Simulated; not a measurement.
The system is PbSeS (model structure).

The cell holds 3 atoms: 1 Pb, 1 Se and 1 S. Its edges and angles: a = 3.932 Å, b = 3.932 Å, c = 29.976 Å, α = 90.0°, β = 90.0°, γ = 120.0°. All Sn replaced by Pb in a single layer of SnSeS. Vacuum lies along c.

```xyz
3
Lattice="3.9316 0.0000 0.0000 -1.9658 3.4049 0.0000 0.0000 0.0000 29.9755" Properties=species:S:1:pos:R:3
Pb    0.0000    2.2699    9.4373
Se    0.0000    0.0000   11.1293
S     1.9658    1.1350    7.9119
```

Level of theory: DFT, PBE, plane-wave PAW, default files, with spin-orbit coupling, independent-particle optical response without local fields. Run with response mesh 15×15×1, line width 0.15 eV, cutoff 420 eV, Gaussian occupations, smearing width 0.02 eV, spin orbit on, geometry relaxed. Values taken over the cell's volume include its vacuum. Excitons and phonon-assisted transitions are missing, and so are local fields; PBE gaps are as a rule too small, which pulls the onset down and the polarisability up.

**Question.** Predict the absorbance of the free sheet against photon energy.

Light drives vertical transitions, so the absorption sets in only above the least direct gap, 0.58 eV, apart from the broadening. Distinct peaks of the absorbance of the free sheet, E ∥ x or y stand at 2.55, 4.15, 5.95, 6.65 and 8.80 eV; the one at 4.15 eV is strongest. It passes 3 % of its top at 0.55 eV.

The absorbance of the free sheet, E ∥ x or y has structure finer than the step of the table below, so its rows give means over 0.5 eV, whole bins alone (the curve runs from 0 to 20 eV). Peaks (eV: height): 2.55: 14.2, 4.15: 17.9, 5.95: 12.8, 6.65: 12.5, 8.80: 12.9.

Absorbance of the free sheet, E ∥ x or y against photon energy; means over each step:

photon energy (eV), absorbance of the free sheet, E ∥ x or y (%) and a bar:
```
      0.5        0.5 
      1.0        2.0 ###
      1.5        3.8 #######
      2.0        5.3 ###########
      2.5       12.7 ###########################
      3.0       10.8 #######################
      3.5        9.2 ###################
      4.0       14.1 ##############################
      4.5       13.1 ############################
      5.0        7.8 ################
      5.5        9.4 ####################
      6.0       11.2 ########################
      6.5       10.5 ######################
      7.0        6.7 ##############
      7.5        4.1 ########
      8.0        4.7 #########
      8.5        9.8 #####################
      9.0       10.5 ######################
      9.5        7.5 ###############
     10.0        6.0 ############
     10.5        5.4 ###########
     11.0        6.2 #############
     11.5        5.8 ############
     12.0        5.6 ###########
     12.5        5.3 ###########
     13.0        4.6 #########
     13.5        3.8 #######
     14.0        3.3 ######
     14.5        2.6 #####
     15.0        2.3 ####
     15.5        2.1 ###
     16.0        2.2 ####
     16.5        2.2 ####
     17.0        1.6 ##
     17.5        1.6 ##
     18.0        1.6 ##
     18.5        1.6 ##
     19.0        1.8 ###
     19.5        1.7 ###
```

Measured cost: 5 min on 4 threads of AMD EPYC 9R45 (Zen 5), shared host (SCF and optical response, PBE, spin-orbit, PbSeS, 3 atoms, k-mesh 8×8×1, cutoff 420 eV, dense mesh 15×15×1).

[Logs are printed without paths, hosts, clocks, repeated set-up lines and the standing remarks that a program may print on its own settings, such as how far it seeks lower states.]

[Hosts, paths, dates, database ids (printed as entryN), source tags and the programs' standing remarks are cut or masked in the printed files.]
